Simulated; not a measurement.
# Angle-resolved view of the (001) face of SnS2 (6-atom slab), part 2 of 4

Wanted: the bands by layer, the work function or ionisation potential, and valence spectra of the (001) face of SnS2 (6-atom slab).

DFT, PBE, plane-wave PAW, default files, scalar-relativistic (the session's first sound run).

So far, gap on the k-mesh (eV): step 2 (the crystal that the slab is cut from) 1.42.

### 4. Bands by layer (continued)

A(k,E), total over k along the path and E. Zero: valence-band maximum.

Ten even steps from '_' (0.0 eV⁻¹) to '@' (9.9 eV⁻¹), each cell a mean:
```
::......::::--====----++++++==::..__..____________::::..::::
________________..::..________::::::::::::::::::::..________
____________________::::..::::______________________________
________________________..__________________________________
__________..::::::::::........::::..________________________
::::::::::..________..........____..::..____________..::::::
______________________________________..::::......::..______
____________________________________________......__________
____________________________________________________________
__________________....::----::::::......____________________
::::::::::::::--++****%%@@@@**--::------==========--::::::::
--::::....::----::::++--..::++**==::..............::--------
____....::--::....==::......::----++==..____________________
______::::____::==..__________..::..::==========--::..______
__..::....::--==________________..::____........::--::::..__
++--::--::--::____________________..::..____________::::--++
====----::..__________________________::::..________..::====
__________________________________________::::::::::::..____
________________....................________________________
__________..::::..................::::..____________________
______..::..__________________________..::..________________
::::::::__________________________________..::::::::::::::::
```
Columns: k along the path (Å⁻¹) from 0 to 2.72; rows upwards: E (eV) from -6.96 to 5.58.

A(k,E), top over k along the path and E. Zero: valence-band maximum.

Values in eV⁻¹, 12 rows by 16 columns, each cell a mean:
```
0.40 0.37 0.49 0.70 1.07 1.03 1.15 1.07 0.82 0.58 0.56 0.51 0.48 0.58 0.39 0.42
0.02 0.02 0.03 0.04 0.06 0.40 0.58 0.56 0.23 0.07 0.06 0.11 0.15 0.04 0.02 0.02
0.31 0.37 0.51 0.56 0.57 0.55 0.38 0.48 0.57 0.42 0.08 0.03 0.02 0.03 0.18 0.31
0.28 0.22 0.09 0.04 0.03 0.07 0.28 0.16 0.04 0.20 0.54 0.55 0.48 0.55 0.41 0.28
0.02 0.03 0.03 0.03 0.04 0.05 0.07 0.06 0.05 0.04 0.05 0.08 0.15 0.05 0.03 0.02
0.47 0.49 0.52 0.55 0.92 1.28 2.01 1.59 0.83 0.74 0.75 0.78 0.77 0.65 0.46 0.47
0.62 0.59 0.68 0.99 0.82 1.30 0.59 1.01 1.44 1.07 0.48 0.34 0.36 0.46 0.62 0.62
0.09 0.45 0.48 0.55 0.96 0.11 0.04 0.06 0.44 0.55 0.95 1.06 1.07 0.95 0.49 0.09
1.40 0.89 0.95 0.66 0.06 0.02 0.02 0.02 0.04 0.40 0.40 0.09 0.06 0.22 0.74 1.38
0.27 0.40 0.17 0.04 0.06 0.19 0.25 0.23 0.11 0.04 0.21 0.54 0.53 0.55 0.50 0.28
0.03 0.03 0.14 0.57 0.56 0.44 0.38 0.40 0.52 0.59 0.34 0.04 0.04 0.04 0.03 0.03
0.55 0.62 0.51 0.06 0.02 0.02 0.01 0.01 0.02 0.03 0.30 0.61 0.60 0.59 0.60 0.54
```
Columns: k along the path (Å⁻¹) from 0 to 2.72; rows upwards: E (eV) from -6.96 to 5.58.

A(k,E), middle over k along the path and E. Zero: valence-band maximum.

Ten even steps from '_' (0.01 eV⁻¹) to '@' (0.95 eV⁻¹), each cell a mean:
```
------------------::::::::::::..__________________::--------
__________________..__________........::::::::::::..________
____________________....__....______________________________
________________________..__________________________________
..______....::::::::..........::::..______________________..
----------::________..........____..::..____________::==----
______________________________________::--::....::--::______
__________________________________________..::::..__________
____________________________________________________________
____________..........::--::::::::......____________________
++++******++==++**####@@@@@@##++++++****####********++++++++
##++--::::--======--==--..::==++==------------======++****##
__..::::::----::::====------==--====--..________________..__
______::--..__..==::__________..::..--======++++==--::______
__..::....::--==..______________....__..::--::::--==----..__
==------------____________________..::______________::::--==
++++--::::..__________________________::::..________..::==++
________________________________________..::::::::::::..____
______________..::--------------::..________________________
__________..----::--------------::----..____________________
________....__________________________....__________________
____..____________________________________............______
```
Columns: k along the path (Å⁻¹) from 0 to 2.72; rows upwards: E (eV) from -6.96 to 5.58.

Peaks of A(k,E) at the labelled points: for each region the eleven nearest the zero at most, each over 6 % of that point's highest, and the highest may be left out; weight and spread sum the levels within three half widths or 0.3 eV, so near peaks share levels. Peaks of the spectral function, the first 40 of 91 rows:

```csv
point,weight on,E (eV),A (1/eV),weight near the peak,rms spread of levels (eV)
K,total,-6.94,7.516,2,0.02
K,total,-3.8,8.76,4,0.131
K,total,-3.52,9.4,5,0.171
K,total,-3.36,6.248,4,0.151
K,total,-3.18,5.119,2,0.093
K,total,-1.06,8.169,2,0
K,total,-0.54,8.085,2,0
K,total,2.26,4.053,1,0
K,total,2.78,4.096,1,0
K,total,5.6,7.969,2,0
K,top,-6.94,2.798,0.745,0.02
K,top,-3.8,2.698,1.305,0.131
K,top,-3.54,3.175,1.581,0.165
K,top,-3.36,1.838,1.255,0.149
K,top,-3.18,1.479,0.56,0.093
K,top,-1.06,2.5,0.613,0
K,top,-0.54,2.345,0.579,0
K,top,2.26,1.234,0.304,0
K,top,2.78,1.318,0.322,0
K,top,5.6,2.792,0.701,0
K,middle,-3.8,1.183,0.433,0.125
K,middle,-3.54,0.77,0.531,0.176
K,middle,-3.36,0.571,0.312,0.142
K,middle,-3.18,0.367,0.161,0.091
K,middle,-1.06,1.725,0.425,0
K,middle,-0.54,1.379,0.34,0
K,middle,2.26,0.788,0.197,0
K,middle,2.78,0.457,0.109,0
K,middle,5.6,1.408,0.355,0
Γ,total,-5.38,4.076,1,0
Γ,total,-4.84,4.068,1,0
Γ,total,-1.46,4.164,1,0
Γ,total,-0.5,18.65,5,0.026
Γ,total,-0.12,14.29,4,0.034
Γ,total,2.24,4.058,1,0
Γ,total,2.88,4.125,1,0
Γ,total,3.88,7.874,2,0.012
Γ,total,5.42,10.39,4,0.063
Γ,total,5.52,10.38,4,0.063
Γ,top,-5.38,1.297,0.317,0
```

The DOS has structure finer than the step of the table below, so its rows give means over 1 eV, whole bins alone (the curve runs from -22.8 to 5.11 eV). Peaks (eV: height): total -20.8: 76.4, -11.1: 10.2, -0.5: 12.2; S 3p -2.5: 4.25, -0.9: 7.18, -0.5: 11.7, 2.7: 2.15; S 3s -11.1: 8.92; Sn 5p -11.7: 1.13, -4.0: 1.09, -2.5: 1.15; Sn 5s -6.8: 2.01, -5.7: 0.739, 2.3: 1.29, 2.7: 1.33.

Table of DOS by E, zero at the valence-band maximum; means over each step; values in states/eV/cell:

```csv
E (eV),total,S 3p,S 3s,Sn 5p,Sn 5s,Sn 4d
-22,0,0,0,0,0,0
-21,19.9,0.0553,0.0413,0.00719,0.00103,19.8
-20,0.0636,7.4e-5,1.2e-5,1.4e-5,0,0.0635
-19,0,0,0,0,0,0
-18,0,0,0,0,0,0
-17,0,0,0,0,0,0
-16,0,0,0,0,0,0
-15,0,0,0,0,0,0
-14,0.0994,0.00415,0.0591,0.00337,0.0325,0
-13,1.40,0.0673,0.820,0.195,0.314,0.00109
-12,2.77,0.0626,1.93,0.610,0.151,0.00687
-11,3.73,0.0317,3.17,0.413,0.0692,0.0382
-10,0,0,0,0,0,0
-9,0,0,0,0,0,0
-8,0,0,0,0,0,0
-7,1.51,0.569,0.115,0.00227,0.809,0.00200
-6,1.60,0.579,0.297,0.00580,0.704,0.00142
-5,1.00,0.423,0.266,0.0379,0.268,8.7e-4
-4,2.71,1.71,0.127,0.828,0.00350,0.00374
-3,3.30,2.31,0.134,0.770,0.0372,0.00514
-2,4.26,3.26,0.130,0.782,0.0316,0.00554
-1,5.58,5.15,0.0579,0.261,0.0262,0.0201
0,4.03,3.90,0.0190,0.0428,0.00518,0.0178
1,0.0538,0.0291,8.2e-4,4.2e-4,0.0199,0
2,2.07,1.17,0.0197,0.0508,0.726,0.00109
3,1.87,1.05,0.0299,0.0590,0.676,6.0e-4
4,0.209,0.0157,0.0422,0.125,2.8e-4,0
```

Sums over each group's atoms; a table of it gives point samples, which can step over narrow peaks. DOS of the group against E, zero at the valence-band maximum; 7 of 12 lines; values in states/eV:

| E (eV) | other layers: S 3p | layer 1: S 3p | layer 3: S 3p | other layers: S 3s | layer 2: Sn 5p | other layers: Sn 5p | layer 1: S 3s |
| --- | --- | --- | --- | --- | --- | --- | --- |
| -22 | 0 | 0 | 0 | 0 | 0 | 0 | 0 |
| -21 | 0.0492 | 0.0246 | 0.0246 | 0.0485 | 0.00589 | 0.00589 | 0.0243 |
| -20 | 0 | 0 | 0 | 0 | 0 | 0 | 0 |
| -19 | 0 | 0 | 0 | 0 | 0 | 0 | 0 |
| -18 | 0 | 0 | 0 | 0 | 0 | 0 | 0 |
| -17 | 0 | 0 | 0 | 0 | 0 | 0 | 0 |
| -16 | 0 | 0 | 0 | 0 | 0 | 0 | 0 |
| -15 | 0 | 0 | 0 | 0 | 0 | 0 | 0 |
| -14 | 0 | 0 | 0 | 4.3e-5 | 0 | 0 | 2.0e-5 |
| -13 | 0.0352 | 0.0172 | 0.0180 | 0.408 | 0.101 | 0.101 | 0.202 |
| -12 | 0.0295 | 0.0146 | 0.0150 | 0.741 | 0.244 | 0.244 | 0.366 |
| -11 | 0.0230 | 0.0102 | 0.0128 | 2.36 | 0.225 | 0.225 | 1.19 |
| -10 | 0 | 0 | 0 | 0 | 0 | 0 | 0 |
| -9 | 0 | 0 | 0 | 0 | 0 | 0 | 0 |
| -8 | 0 | 0 | 0 | 0 | 0 | 0 | 0 |
| -7 | 0.229 | 0.113 | 0.115 | 0.0268 | 2.5e-4 | 2.5e-4 | 0.0136 |
| -6 | 0.228 | 0.113 | 0.115 | 0.116 | 0.00284 | 0.00284 | 0.0589 |
| -5 | 0.163 | 0.0960 | 0.0671 | 0.136 | 1.1e-4 | 1.1e-4 | 0.0631 |
| -4 | 1.08 | 0.517 | 0.560 | 0.0761 | 0.532 | 0.532 | 0.0386 |
| -3 | 1.12 | 0.562 | 0.559 | 0.0652 | 0.396 | 0.396 | 0.0309 |
| -2 | 1.81 | 0.942 | 0.872 | 0.0808 | 0.425 | 0.425 | 0.0386 |
| -1 | 2.95 | 1.68 | 1.27 | 0.0342 | 0.154 | 0.154 | 0.0157 |
| 0 | 1.17 | 0.574 | 0.600 | 0.00215 | 0.00430 | 0.00430 | 4.1e-4 |
| 1 | 1.2e-5 | 6.2e-6 | 5.4e-6 | 0 | 0 | 0 | 0 |
| 2 | 0.481 | 0.243 | 0.238 | 0.00927 | 0.0247 | 0.0247 | 0.00452 |
| 3 | 0.583 | 0.285 | 0.299 | 0.0232 | 0.0329 | 0.0329 | 0.0141 |
| 4 | 0.00238 | 9.3e-4 | 0.00145 | 0.0108 | 0.0300 | 0.0300 | 0.00544 |
| 5 | 0.412 | 0.212 | 0.200 | 0.245 | 1.12 | 1.12 | 0.120 |

Simulated valence spectra by photon energy, shown to 13 eV, since a deeper line would dwarf them at some energies; the 100 % can be that line's tail at the edge; this run's widths, added to any smearing of the DOS itself: Gaussian 0.2 eV, Lorentzian 0.05 eV plus 0.03 an eV of depth. Intensity against binding energy, zero at the valence-band maximum; values in % of the maximum within 13 eV:

| binding energy (eV) | 40.8 eV | 1486.7 eV | 9251.7 eV |
| --- | --- | --- | --- |
| -1.0 | 0.991 | 0.831 | 0.364 |
| -0.5 | 1.72 | 1.29 | 0.504 |
| 0.0 | 27.1 | 16.3 | 3.61 |
| 0.5 | 95.1 | 58.4 | 15.0 |
| 1.0 | 61.1 | 37.3 | 12.7 |
| 1.5 | 31.8 | 21.3 | 9.86 |
| 2.0 | 42.5 | 30.9 | 18.0 |
| 2.5 | 44.1 | 33.3 | 20.7 |
| 3.0 | 29.4 | 23.3 | 16.1 |
| 3.5 | 22.4 | 18.5 | 13.2 |
| 4.0 | 27.2 | 22.8 | 16.9 |
| 4.5 | 12.1 | 11.0 | 9.31 |
| 5.0 | 10.4 | 12.9 | 17.0 |
| 5.5 | 16.6 | 22.2 | 32.9 |
| 6.0 | 13.1 | 19.1 | 32.0 |
| 6.5 | 17.1 | 26.5 | 49.0 |
| 7.0 | 9.76 | 15.4 | 29.2 |
| 7.5 | 2.63 | 3.48 | 4.51 |
| 8.0 | 2.14 | 2.62 | 2.51 |
| 8.5 | 2.23 | 2.67 | 2.22 |
| 9.0 | 2.59 | 3.12 | 2.48 |
| 9.5 | 3.37 | 4.12 | 3.37 |
| 10.0 | 5.24 | 6.58 | 5.76 |
| 10.5 | 12.6 | 16.3 | 15.5 |
| 11.0 | 63.8 | 84.2 | 83.8 |
| 11.5 | 59.6 | 79.1 | 80.3 |
| 12.0 | 36.1 | 48.8 | 51.8 |
| 12.5 | 23.3 | 32.2 | 36.1 |

Maxima picked by a test of local sharpness, so broad peaks and shoulders can be missing; peaks within 0.45 eV of a curve's cut are left out. Valence peaks, by row:

| photon energy (eV) | binding energy (eV) | height (% of the maximum within 13 eV) | main shell | its share (%) |
| --- | --- | --- | --- | --- |
| 40.8 | 20.81 | 1292 | Sn 4d | 99.91 |
| 40.8 | 11.16 | 75.76 | S 3s | 87.95 |
| 40.8 | 6.662 | 19.2 | S 3p | 48.69 |
| 40.8 | 5.412 | 16.85 | S 3s | 44.28 |
| 40.8 | 3.962 | 27.46 | S 3p | 68.47 |
| 40.8 | 2.362 | 46.17 | S 3p | 78.84 |
| 40.8 | 0.9124 | 65.74 | S 3p | 92.31 |
| 40.8 | 0.4124 | 100 | S 3p | 94.19 |
| 1487 | 20.81 | 1349 | Sn 4d | 99.91 |
| 1487 | 11.16 | 100 | S 3s | 88.25 |
| 1487 | 6.662 | 30.23 | Sn 5s | 59.98 |
| 1487 | 5.462 | 22.38 | S 3s | 43.38 |
| 1487 | 3.962 | 22.99 | S 3p | 46.74 |
| 1487 | 2.412 | 34.61 | S 3p | 59.5 |
| 1487 | 0.9124 | 39.8 | S 3p | 83.16 |
| 1487 | 0.4624 | 61.26 | S 3p | 87.94 |
| 9252 | 20.81 | 349.6 | Sn 4d | 99.69 |
| 9252 | 11.16 | 100 | S 3s | 88.15 |
| 9252 | 6.662 | 57.58 | Sn 5s | 87.92 |
| 9252 | 5.562 | 33.07 | Sn 5s | 69.17 |
| 9252 | 4.012 | 16.94 | Sn 5p | 62.22 |
| 9252 | 2.412 | 21.37 | Sn 5p | 54.55 |
| 9252 | 0.9624 | 12.88 | S 3p | 45.12 |
| 9252 | 0.4624 | 15.53 | S 3p | 63.08 |

The planar mean, electrostatic potential oscillates, so the rows of the table below give means over windows of 1 Å about each position, cut where the curve ends. Its maxima inside the range that stand out by 2 % of the span (Å: eV): 8.0: -1.01, 10.9: 5.86, 13.8: -1.01. Its minima: 6.7: -4.86, 9.2: -4.85, 12.6: -4.85, 15.1: -4.86.

From the valence-band maximum. The planar mean, electrostatic potential by z; means over each step:

```
z (Å)  planar mean, electrostatic potential (eV)
    0                                       6.66
    1                                       6.66
    2                                       6.66
    3                                       6.66
    4                                       6.63
    5                                       5.98
    6                                     -0.876
    7                                      -4.40
    8                                      -2.11
    9                                      -4.49
   10                                      0.303
   11                                       5.38
   12                                      -1.47
   13                                      -4.28
   14                                      -2.16
   15                                      -4.52
   16                                      0.958
   17                                       6.29
   18                                       6.64
   19                                       6.66
   20                                       6.66
   21                                       6.66
```

Shapes are the site's partial DOS without matrix elements, which overweights lines from ligand s bands. Intensity against emission energy less the core level's binding energy, zero at the valence-band maximum; read off at these points; values in % of the unpolarised maximum:

| emission energy less the core level's binding energy (eV) | S K-beta | S K-beta, E along x | S K-beta, E along y | S K-beta, E along z | S L2,3 |
| --- | --- | --- | --- | --- | --- |
| -22.0 | 0.255 | 0.246 | 0.246 | 0.272 | 0.275 |
| -21.0 | 0.581 | 0.568 | 0.568 | 0.607 | 0.961 |
| -20.0 | 0.366 | 0.364 | 0.364 | 0.370 | 0.436 |
| -19.0 | 0.214 | 0.210 | 0.210 | 0.222 | 0.300 |
| -18.0 | 0.201 | 0.196 | 0.196 | 0.213 | 0.365 |
| -17.0 | 0.221 | 0.213 | 0.213 | 0.238 | 0.510 |
| -16.0 | 0.262 | 0.248 | 0.248 | 0.292 | 0.803 |
| -15.0 | 0.346 | 0.311 | 0.311 | 0.416 | 1.56 |
| -14.0 | 0.625 | 0.480 | 0.480 | 0.914 | 6.44 |
| -13.0 | 1.25 | 0.943 | 0.943 | 1.88 | 25.9 |
| -12.0 | 1.43 | 1.20 | 1.20 | 1.89 | 62.4 |
| -11.0 | 1.17 | 1.07 | 1.07 | 1.38 | 85.6 |
| -10.0 | 0.966 | 0.976 | 0.976 | 0.947 | 9.05 |
| -9.0 | 1.31 | 1.40 | 1.40 | 1.11 | 2.31 |
| -8.0 | 2.64 | 3.08 | 3.08 | 1.76 | 1.34 |
| -7.0 | 9.59 | 12.2 | 12.2 | 4.44 | 4.25 |
| -6.0 | 13.2 | 13.8 | 13.8 | 12.1 | 9.83 |
| -5.0 | 15.0 | 13.5 | 13.5 | 18.1 | 8.53 |
| -4.0 | 30.9 | 34.2 | 34.2 | 24.2 | 4.58 |
| -3.0 | 46.7 | 48.0 | 48.0 | 44.0 | 4.67 |
| -2.0 | 62.5 | 62.4 | 62.4 | 62.7 | 4.36 |
| -1.0 | 89.9 | 79.0 | 79.0 | 112 | 2.15 |
| -0.7 | 99.3 | 86.2 | 86.2 | 125 | 1.96 |
| -0.6 | 99.8 | 86.9 | 86.9 | 126 | 1.86 |
| 0.0 | 64.9 | 60.0 | 60.0 | 74.6 | 0.748 |
| 1.0 | 10.4 | 9.91 | 9.91 | 11.5 | 0.132 |

Sums over each group's atoms; left-over states aren't shared out by site. Site centres, by row:

```csv
group,element,shell,occupied states,centre of occupied part (eV),centre up to the window's top (eV)
layer 1,S,3s,1.791,-10.57,-9.881
layer 1,S,3p,4.534,-2.115,-1.482
layer 2,Sn,5s,1.226,-7.534,-3.854
layer 2,Sn,5p,1.979,-5.642,-2.972
layer 2,Sn,4d,9.998,-20.73,-20.73
layer 3,S,3s,1.793,-10.57,-9.87
layer 3,S,3p,4.53,-2.158,-1.528
other layers,S,3s,3.584,-10.57,-9.875
other layers,S,3p,9.064,-2.137,-1.505
other layers,Sn,5s,1.226,-7.534,-3.854
other layers,Sn,5p,1.979,-5.642,-2.972
other layers,Sn,4d,9.998,-20.73,-20.73
```

Run time: 15 s on 2 threads of Intel Xeon Platinum 8259CL at 2.50GHz (Skylake/Cascade Lake), shared host (SCF, states at listed k-points, fields at the nuclei and DOS, PBE, SnS2, 6 atoms, k-mesh 12×12×1, cutoff 420 eV).

(Part 2 of 4 ends here.)

[Logs are printed without paths, hosts, clocks, repeated set-up lines and the standing remarks that a program may print on its own settings, such as how far it seeks lower states.]

[Hosts, paths, dates, database ids (printed as entryN), source tags and the programs' standing remarks are cut or masked in the printed files.]

[Maps of the electrostatic potential energy from the program leave out the sawtooth potential of an applied field or a dipole correction, so their vacuum need not be flat; work functions include it.]
